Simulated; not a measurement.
**A computed optical spectrum**

Method: revPBE, independent particles, without spin-orbit coupling, line width 0.1 eV (Gaussian); metals get a typed carrier damping. The response is along the first axis of the cell.

(E (eV), Im ε): (0.00, 0.00), (0.25, 0.00), (0.50, 0.00), (0.75, 0.00), (1.00, 0.00), (1.25, 0.00), (1.50, 0.00), (1.75, 0.00), (2.00, 0.00), (2.25, 0.00), (2.50, 0.00), (2.75, 0.00), (3.00, 0.00), (3.25, 0.09), (3.50, 0.18), (3.75, 0.38), (4.00, 0.48), (4.25, 0.54), (4.50, 0.63), (4.75, 1.28), (5.00, 1.63), (5.25, 2.65), (5.50, 1.84), (5.75, 1.05), (6.00, 1.08), (6.25, 1.31), (6.50, 1.28), (6.75, 1.17), (7.00, 1.32), (7.25, 1.63), (7.50, 2.32), (7.75, 2.52), (8.00, 2.73), (8.25, 2.96), (8.50, 3.72), (8.75, 4.50), (9.00, 3.72), (9.25, 2.21), (9.50, 2.02), (9.75, 1.85), (10.00, 1.53)

**Question.** All candidates were run at this level. Which one is shown?
A. Ba2PF (R-3m)
B. SiCO4 (I-4)
C. CoSi2 (Fm-3m)
D. Rb2H2SO (Pm)

**Answer.** D. Rb2H2SO (Pm): least direct gap 3.13 eV, ε∞ = 2.73 along the first axis, strongest peak along the first axis at 8.70 eV. The others: SiCO4 (I-4), least direct gap 7.34 eV, ε∞ = 2.81 along the first axis, strongest peak along the first axis at 9.32 eV; Ba2PF (R-3m), least direct gap 1.27 eV, ε∞ = 6.71 along the first axis, strongest peak along the first axis at 5.19 eV; CoSi2 (Fm-3m), a metal, with a Drude term, main peak of the conductivity above 1 eV at 5.41 eV.

Note: cells built here by substitution need not match a known phase.

Wall times in the study that this comes from, which may hold more runs than are used here (cutoff 420 eV), on shared hosts:

| run | level | formula | atoms | k-mesh | dense mesh | hardware | wall time |
| --- | --- | --- | --- | --- | --- | --- | --- |
| cell relaxation | PBE | Rb2H2SO | 6 | 5×5×4 | – | 2 threads of Intel Xeon Platinum 8488C (Sapphire Rapids) | 84 s |
| SCF and bands | PBE | Rb2H2SO | 6 | 5×5×3 | – | 2 threads of Intel Xeon Platinum 8488C (Sapphire Rapids) | 6.6 s |
| SCF and optical response | revPBE | Rb2H2SO | 6 | 5×5×3 | 6×6×4 | 2 threads of Intel Xeon Platinum 8488C (Sapphire Rapids) | 85 s |
| cell relaxation | PBE | SiCO4 | 6 | 8×8×8 | – | 2 threads of AMD EPYC 9R45 (Zen 5) | 23 s |
| SCF and bands | PBE | SiCO4 | 6 | 7×7×7 | – | 2 threads of AMD EPYC 9R45 (Zen 5) | 2.4 s |
| SCF and optical response | revPBE | SiCO4 | 6 | 7×7×7 | 8×8×8 | 2 threads of AMD EPYC 9R45 (Zen 5) | 24 s |
| SCF and bands | PBE | Ba2PF | 4 | 6×6×6 | – | 2 threads of Arm Neoverse V2 | 6.8 s |
| SCF and optical response | revPBE | Ba2PF | 4 | 6×6×6 | 8×8×8 | 2 threads of Arm Neoverse V2 | 2.1 min |
| SCF and bands | PBE, spin-polarised | CoSi2 | 3 | 7×7×7 | – | 2 threads of Arm Neoverse V2 | 3.1 s |
| SCF and optical response | revPBE | CoSi2 | 3 | 10×10×10 | 13×13×13 | 2 threads of Arm Neoverse V2 | 34 s |
